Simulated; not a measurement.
# The substitutional impurity Y_Sn in SnO2 (P4_2/mnm) at charge +1, part 2 of 2

One charge state (+1) of a substitutional impurity in SnO2 (P4_2/mnm), run in a cell of 72 host atoms with 1 Sn taken out and 1 Y put in.

Plane-wave PAW DFT, r2SCAN; relaxation and single points of a defect supercell at fixed charge in a uniform background.

So far: The starting structure; Geometry, r2SCAN.

## (3) Levels and charges at this geometry

Level of this step: plane-wave PAW DFT, r2SCAN; single point of a charged defect supercell on the structure relaxed with r2SCAN; PAW set soft_1.

The relaxed structure is kept and the sampling changed to a 2×2×2 shifted mesh. This run also reports how far each state near the gap is spread, and the spin density at the nuclei.

The sampling is now a 2×2×2 shifted mesh.

qp1_M2.point/input.yaml reads:

```yaml
crystal:
  checkpoint: "../qp1_M2.relax.run"
  host: checkpoint
total_charge: 1
basis:
  ecutwfc: 500
  xc_grid: 2
hamiltonian:
  xc: r2scan
  pseudopotentials: { kind: paw, paw: { folder: soft_1 } }
kpoints:
  mp_grid: { grid: [2, 2, 2], shift: [0.5, 0.5, 0.5] }
magnetization:
  spin_polarized: true
  initial_magnetization: 2
  spin_locking: { lock_magnetization: hard }
scf:
  occupations: { method: fermi_dirac, width: 0.01 }
  max_iter: 80
output:
  forces: true
  eigenvalues: true
  charged_corrections:
    epsilon: [4.6, 4.6, 4.91]
    static_epsilon: [13.48, 13.48, 10.42]
    defect_position: [0.5, 0.5, 0.666667]
  eigenstates: { localisation: true }
  populations: true
  efg: {}
  band_densities: [{ bands: [v1, v1] }, { bands: [c1, c1] }]
  write_density: true
  write_potential: true
  volumetric_format: npy
checkpoint:
  read: "../qp1_M2.relax.run"
  write: "../qp1_M2.point.run"
  compress: false
  write_wavefunctions: false
  write_every: 100000
```

The run is started by

```sh
$ dft run input.yaml --threads 4 --pin off --max-ram 15073MiB --backend cpu --events-out ev --progress --plain --runs-dir out
```

Numbers of over 12 decimals in the logs are rounded to 6 here.

Output:

```text
[...]
crystal.checkpoint: the structure is that of <dir>, a `relax` run, at its step 7: its result, under r2scan at a charge of 1 e; 72 atoms read, 0 with a starting moment; crystal.structure_sha256 for this input is
Y, Sn: output.efg is read without spin–orbit coupling, which moves field gradients at and beside such atoms by some per cent and up to a factor of two; PAW files take it under magnetization.noncollinear and magnetization.spin_orbit
[...]
Crystal: 72 atoms, lattice volume = 869.415 Å³
Basis set: ecut = 500 eV, 22119 PW (Γ), exchange–correlation on 144×144×144 points (8 copies of the dense FFT grid, shifted against one another)
Bands: 383, of which v1, the nominal top of the filled ones, is band 310 counted from 1 (309 counted from 0)
Symmetry: 1 space group operations
[...]
k-points: 4 of 8 (time reversal used)
[...]
Stability of the state it starts from, as read at its close in the collinear treatment: not read, because the mixer in use, unlike msr1, does not test its closes by its own steps (another_mixer); its run was given moments
Starting moments: Σ|m| = 2 μB on 72 of 72 sites; this step starts from the density that it was given
[...]
SCF iter  13: F=-170062.655958 eV  HF=-170062.655958 eV  |F-HF|=3.20e-10  |Δ(HF+E_count)|=   7.57e-9  Δρ=8.14e-7 (↑5.85e-7 ↓8.14e-7)  dr2=1.16e-8  dr2_τ=1.90e-10  dr2_m=6.75e-10  M=2.000 μB ∫|m|=2.339 μB  ethr=4.53e-12  ⟨swp⟩=7.0  Hψ=15149  notcnv=0
SCF 1 converged in 13 iterations: F = -170062.655958 eV  dr2 = 1.16e-8
[...]
this state was not tested for a lower state beside it, because the mixer in use, unlike msr1, does not test its closes by its own steps (another_mixer; see scf.mixing.algorithm and scf.lower_state_search)
SCF converged after 13 iterations
Magnetization: 2.0000 μB (311.0000 up, 309.0000 down)
Absolute magnetization: 2.3398 μB (∫|ρ↑−ρ↓|, with the PAW one-centre terms)
[...]
Per-site moments (μB) at R_I (Å): [(-0.00118469, 0.847795), (-0.00067824, 0.845089), (0.033650, 0.847893), [... 69 left out ...]
Free energy (F): -170062.655958 eV
[...]
Internal energy: -170062.650951 eV  (E = F + TS)
E sigma→0 (E₀):  -170062.653455 eV
Entropy (-TS):   -0.005007 eV (-0.070 meV/atom)
Fermi energy:    8.599311 (↑ 10.287282, ↓ 8.537367) eV
[...]
--- Forces (eV/Å), atoms counted from 1 ---
  atom   1  Sn    -0.00276948     0.00074782     0.04758152
  atom   2  Sn    -0.00666753    -0.00471494     0.01356467
  [... 15 atoms left out ...]
  atom  18  O     -0.00622088    -0.00463455     0.02641529
  [... 9 atoms left out ...]
  atom  28  O      0.02125027     0.03974620     0.00745968
  [... 5 atoms left out ...]
  atom  34  O     -0.04062714    -0.01904453    -0.00472736
  [... 10 atoms left out ...]
  atom  45  O      0.03893046     0.02127343     0.00665108
  [... 5 atoms left out ...]
  atom  51  O     -0.02202147    -0.03868143    -0.00447913
  [... 2 atoms left out ...]
  atom  54  O     -0.00464885    -0.00513639    -0.00141767
  [... 1 atom left out ...]
  atom  56  Sn     0.03773747     0.03078351    -0.00702895
  [... 5 atoms left out ...]
  atom  62  Sn    -0.03551792    -0.03626881     0.00741866
  [... 5 atoms left out ...]
  atom  68  Y      0.00294248    -0.00293080    -0.00376750
  [... 2 atoms left out ...]
  atom  71  O      0.00615989     0.00653737    -0.02542350
  [... 1 atom left out ...]
  max |Σ_I F_I| component: 2.17e-3 eV/Å
--- PAW observables at the nuclei: V_zz in 10²¹ V/m², potentials from the cell's mean, atoms counted from 1 ---
  [... 34 lines on atoms farther from the defect left out ...]
  atom  18  O  V_zz =    +6.739890   η = 0.4098   by run symmetry: allowed
            electrostatic potential = -627.321098 V   contact ρ = 2155.835288 e/Å³   contact ρ_s (e/Å³): all electrons +0.059895, valence +0.185339
  [... 18 lines on atoms farther from the defect left out ...]
  atom  28  O  V_zz =    +7.085607   η = 0.4536   by run symmetry: allowed
[...]
atom  34  O  V_zz =    +7.148322   η = 0.4225   by run symmetry: allowed
[...]
atom  45  O  V_zz =    +7.064462   η = 0.4569   by run symmetry: allowed
[...]
atom  51  O  V_zz =    +7.029126   η = 0.4748   by run symmetry: allowed
[...]
atom  54  O  V_zz =    -9.231277   η = 0.1137   by run symmetry: allowed
[...]
atom  56  Sn V_zz =    +3.871220   η = 0.9846   by run symmetry: allowed
[...]
atom  62  Sn V_zz =    +3.869385   η = 0.9838   by run symmetry: allowed
[...]
atom  68  Y  V_zz =    +9.591158   η = 0.1021   by run symmetry: allowed
[...]
atom  71  O  V_zz =    +6.739313   η = 0.4093   by run symmetry: allowed
[...]
F Makov-Payne    = n/a  (the rows are of the electrons' constant alone; dft place-levels tells what screens the charge)
[...]
--- Band table (eV; the first three rows and the last of 8) ---
[...]
[... further k-points left out ...]
--- Löwdin populations: 72 sites ---
  site symbol       q [e]    m [muB]
     0     Sn     12.1308    -0.0068
     1     Sn     12.1251    -0.0038
  [... 15 atoms left out ...]
    17      O      6.7983     0.0807
  [... 9 atoms left out ...]
    27      O      6.7767     0.1613
  [... 5 atoms left out ...]
    33      O      6.7782     0.1571
  [... 10 atoms left out ...]
    44      O      6.7764     0.1624
  [... 5 atoms left out ...]
    50      O      6.7755     0.1646
  [... 2 atoms left out ...]
    53      O      6.8459     0.0287
  [... 1 atom left out ...]
    55     Sn     12.1164    -0.0131
  [... 5 atoms left out ...]
    61     Sn     12.1164    -0.0131
  [... 5 atoms left out ...]
    67      Y      9.7399    -0.0292
  [... 2 atoms left out ...]
    70      O      6.7983     0.0808
  [... 1 atom left out ...]
  spilling = 0.004914 (of n_electrons = 620.000000)
--- Band densities, each state counted as filled ---
  window                                       electrons  max residual (eV)  cut levels
  bands: [v1, v1]                    1.000000 + 1.000000             8.0e-8           0
  bands: [c1, c1]                    1.000000 + 1.000000             6.5e-5           0
```

Wall time 9.5 min (4 threads of Arm Neoverse V1, shared host); peak memory 8.1 GiB.

Under r2SCAN at a 2×2×2 shifted mesh the largest force component on this structure is 0.05 eV/Å.

States next to the filling edge at the first k-point, on the run's own zero (eigenstates.tsv). The participation number counts the atoms that a state is spread over, of 72; bands count from 0.

```
spin  band  energy (eV)  occupation  participation  largest share on  share
down   303        8.316        1.00           27.1               O18   0.09
down   304        8.335        1.00           32.6               O40   0.08
down   305        8.406        1.00           39.2               O12   0.05
down   306        8.409        1.00           31.5               O51   0.06
down   307        8.488        0.99           26.3               O18   0.10
down   308        8.508        0.95           29.5               O45   0.06
down   309        8.570        0.04           19.3               O51   0.10
down   310        8.839        0.00           42.4               O51   0.04
down   311       11.970        0.00           68.1               Sn1   0.02
down   312       13.384        0.00           46.6              Sn32   0.04
down   313       13.578        0.00           50.5              Sn13   0.04
  up   305        8.231        1.00           35.2               O40   0.06
  up   306        8.232        1.00           36.0               O21   0.05
  up   307        8.289        1.00           34.6               O71   0.06
  up   308        8.322        1.00           34.6               O29   0.05
  up   309        8.326        1.00           43.6               O24   0.04
  up   310        8.638        1.00           47.5               O21   0.03
  up   311       11.936        0.00           68.0               Sn1   0.02
  up   312       13.349        0.00           46.6              Sn32   0.04
  up   313       13.544        0.00           50.2              Sn13   0.04
  up   314       13.657        0.00           59.3              Sn67   0.04
  up   315       14.085        0.00           57.4              Sn25   0.03
```

Valence electrons by atom (Löwdin), nearest atoms first, with the excess over far atoms of the same element, which can also hold differences between inequivalent host sites (the log counts sites from 0):

```
atom  distance from the centre (Å)  electrons  excess
 Y68                          0.01      9.740       -
 O71                          2.17      6.798  -0.050
 O18                          2.18      6.798  -0.050
 O51                          2.21      6.775  -0.073
 O34                          2.21      6.778  -0.070
 O45                          2.22      6.776  -0.072
 O28                          2.23      6.777  -0.071
Sn56                          3.22     12.116  -0.012
```

The largest moments in the atoms' spheres: O51 0.14, O45 0.14, O28 0.14, O34 0.13, O12 0.07, O59 0.07 μB.

Isotropic hyperfine couplings from the contact spin densities (Fermi contact term with core polarisation, no dipolar part), the largest:

```
atom  isotope  distance from the centre (Å)  contact spin density (e/Å³)  A (MHz)
Sn62    119Sn                          3.24                       -0.590     73.2
Sn56    119Sn                          3.22                       -0.587     72.9
Sn49    119Sn                          3.75                       -0.431     53.5
Sn43    119Sn                          3.76                       -0.427     53.1
Sn25    119Sn                          3.76                       -0.425     52.8
Sn31    119Sn                          3.75                       -0.420     52.1
 Sn1    119Sn                          5.85                       -0.394     49.0
Sn55    119Sn                          5.86                       -0.393     48.9
 Sn7    119Sn                          3.78                       -0.347     43.0
Sn67    119Sn                          3.76                       -0.346     43.0
```

Spin density in the ab plane at fractional z = 0.667, through the centre, with atoms of Sn and O and Y within 0.45 Å of it.

Ten even steps from '0' (0.00 e/Å³) to '9' (0.14 e/Å³), each cell a mean:
```
000000000000000000000000000
000000000000000000000000000
000000001200000000000021000
000000001220000000000012100
000000000120000000000001100
000000000000000000000000000
000000000000000014100000000
000320000000000039520000000
000123000000000002951000000
000011000000000000210000000
000000000000000000000000000
000000000000000000000000000
000000000000000000000000000
000000000000000000000000000
000000015300000000000131000
000000027741000000000123100
000000000761000000000002100
000000000110000000000000000
000000000000000001000000000
000210000000000023100000000
000121000000000001310000000
000010000000000000100000000
000000000000000000000000000
000000000000000000000000000
```
Columns run along a (9.5 Å), rows up along b (9.5 Å). Atoms in or near the plane, at fractional coordinates: Sn at (0.00, 0.00), O at (0.15, 0.15), O at (0.34, 0.34), Sn at (0.00, 0.50), O at (0.16, 0.65), O at (0.35, 0.84), Sn at (0.50, 0.00), O at (0.65, 0.16), O at (0.84, 0.35), Y at (0.50, 0.50), O at (0.66, 0.66), O at (0.85, 0.85).

Electrostatic potential energy in the ab plane at fractional z = 0.667, through the centre, with atoms of Sn and O and Y within 0.45 Å of it. With pseudopotentials it is smooth inside the atoms' cores, unlike the true potential.

Values in eV, 13 rows by 16 columns, each cell a mean:
```
 -5  -9  11  15  15  11  -1 -10  -5  -9  11  15  15  10  -2 -10
  3   9  13  14   6 -23 -13   5   3  10  13  14   6 -25 -16   5
 15  15  13  12   6 -16  -3  15  15  15  14  12   7 -12  -1  15
 15  12  -4   4  11  13  15  15  15  12  -9  -2  11  13  15  15
  9  -2 -29 -12  13  13  12   9   9   3 -26 -14  13  14  12   9
 -9  -5   2  12  15  13   3 -21 -24  -4   7  13  15  13   3 -12
 10 -13  10  15  16  12  -5 -32 -33 -18   9  15  16  13  -6   0
-10   1  12  15  12  -1   3 -10 -15   1  12  15  11  -7  -3  -8
 12  13  14  13  -4 -30  -9  12  11  13  13  13   0 -29 -12  12
 16  15  12  11   8   0  11  16  16  15  11  11  10   5  12  16
 14   1 -24  -5  12  13  14  14  14   0 -26  -7  12  13  14  14
 -4  -4 -19   2  15  13   9  -3  -5  -2 -15   3  15  13   9  -3
  4 -12  10  15  16  12  -4  -5   4 -12  10  15  16  12  -4  -4
```
Columns run along a (9.5 Å; values clipped at the 3rd and 97th percentile), rows up along b (9.5 Å). Atoms in or near the plane, at fractional coordinates: Sn at (0.00, 0.00), O at (0.15, 0.15), O at (0.34, 0.34), Sn at (0.00, 0.50), O at (0.16, 0.65), O at (0.35, 0.84), Sn at (0.50, 0.00), O at (0.65, 0.16), O at (0.84, 0.35), Y at (0.50, 0.50), O at (0.66, 0.66), O at (0.85, 0.85).

Valence density in the ab plane at fractional z = 0.667, through the centre, with atoms of Sn and O and Y within 0.45 Å of it. It is the smooth field of the valence electrons, not physical close to the nuclei.

Ten even steps from '_' (0 e/Å³) to '@' (11 e/Å³), each cell a mean:
```
##==..__________________==##**::__________________::**
::..____________________..::..________________..____..
________________..--::..__________________..--==::____
________________--**==..__________________..++**--____
________________..--::______________________::::..____
______________________________________________________
________..________________________..::..______________
______--++--____________________..++++::______________
____..--**--..__________________..==++::______________
______..::..______________________....________________
==::____________________..::::..__________________..--
@@++..________________..::::::::__________________::##
##==..________________..::::::..__________________::**
::..____________________......______________________..
________________::--..____________________..----..____
______________..==**--..__________________::++**::____
________________::==::____________________..::::..____
______________________________________________________
________..________________________....________________
____..--++::____________________::++==..______________
____..==**--____________________::++==..______________
______..::..______________________....________________
==::____________________::==--..__________________..--
@@++..________________..++@@%%--__________________::%%
```
Columns run along a (9.5 Å), rows up along b (9.5 Å). Atoms in or near the plane, at fractional coordinates: Sn at (0.00, 0.00), O at (0.15, 0.15), O at (0.34, 0.34), Sn at (0.00, 0.50), O at (0.16, 0.65), O at (0.35, 0.84), Sn at (0.50, 0.00), O at (0.65, 0.16), O at (0.84, 0.35), Y at (0.50, 0.50), O at (0.66, 0.66), O at (0.85, 0.85).

From the caveats of place-levels on the r2SCAN run of this state at a 2×2×2 shifted mesh, each cut to its opening words:

- charge +1 (2 μB): it parts from the run at its places by a charge that spreads by about 4.5 Å along one vector (1.7 Å or more is wide), by its potential at epsilon [4.6, 4.6, [...]
- charge +1 (2 μB): its moments are held at its close (magnetization.spin_locking), by a field of 0.050 eV a Bohr magneton, and its energy and levels are of the state that this [...]
- charge +1 (2 μB): flagged: stability check not made

## (4) Outcome

```
charge                                                                 : +1
total moment                                                           : 2.00 μB, locked in the input
energy over the lowest state of this charge, uncorrected               : 0.16 eV
energy gained in the first finished relaxation of this state as set up : 2.86 eV, from the randomly displaced start
largest displacement from the ideal sites                              : 0.16 Å
neighbours of Y68                                                      : O 2.18, O 2.18, O 2.22, O 2.22, O 2.22, O 2.22 Å
move of Y68 off its site                                               : 0.00 Å
states at the filling edge                                             : filled in part
largest moment in an atom's sphere                                     : 0.14 μB on O51; 3 others come within a tenth of that
```

**Reading.** At charge +1 the cell relaxes by 2.86 eV from its start (a figure that depends in part on that start) in its first finished relaxation; after the last one (r2SCAN) atoms stand up to 0.16 Å from the ideal sites. place-levels (r2SCAN) holds charge +1 at 0 μB (lowest) and 2 μB (0.20 eV over the lowest), and puts (+1/0) at 0.00 eV (with band filling) above the valence top, with a gap of 1.80 eV. Another run of this charge, with another spin or start, lies 0.16 eV lower under r2SCAN at a 2×2×2 shifted mesh, a margin that sampling or further relaxation can turn. The energy fell by 2.865 eV from the randomly displaced start; against the sites as typed, O28 ends farthest off, by 0.16 Å, once the mean shift is taken out. Under r2SCAN at a 2×2×2 shifted mesh, some levels at the filling edge are filled in part, under a smearing of 0.01 eV. Under r2SCAN the spin or a carrier reads as spread out; as far as it is, those hyperfine couplings shrink as the cell grows and aren't those of a centre alone. Limits: r2SCAN makes the gap too small and tends to spread out bound carriers; spin–orbit coupling, which can matter with heavy atoms, is left out.

[Logs are printed without paths, hosts, clocks, repeated set-up lines and the standing remarks that a program may print on its own settings, such as how far it seeks lower states.]

[Hosts, paths, dates, database ids (printed as entryN), source tags and the programs' standing remarks are cut or masked in the printed files.]

[A defect's name tells the site on which it was built; relaxed atoms can leave that site.]

[For some hosts the program warned that the k-mesh of the response run may be too coarse for force constants and the static dielectric constant; such warnings are not shown here.]
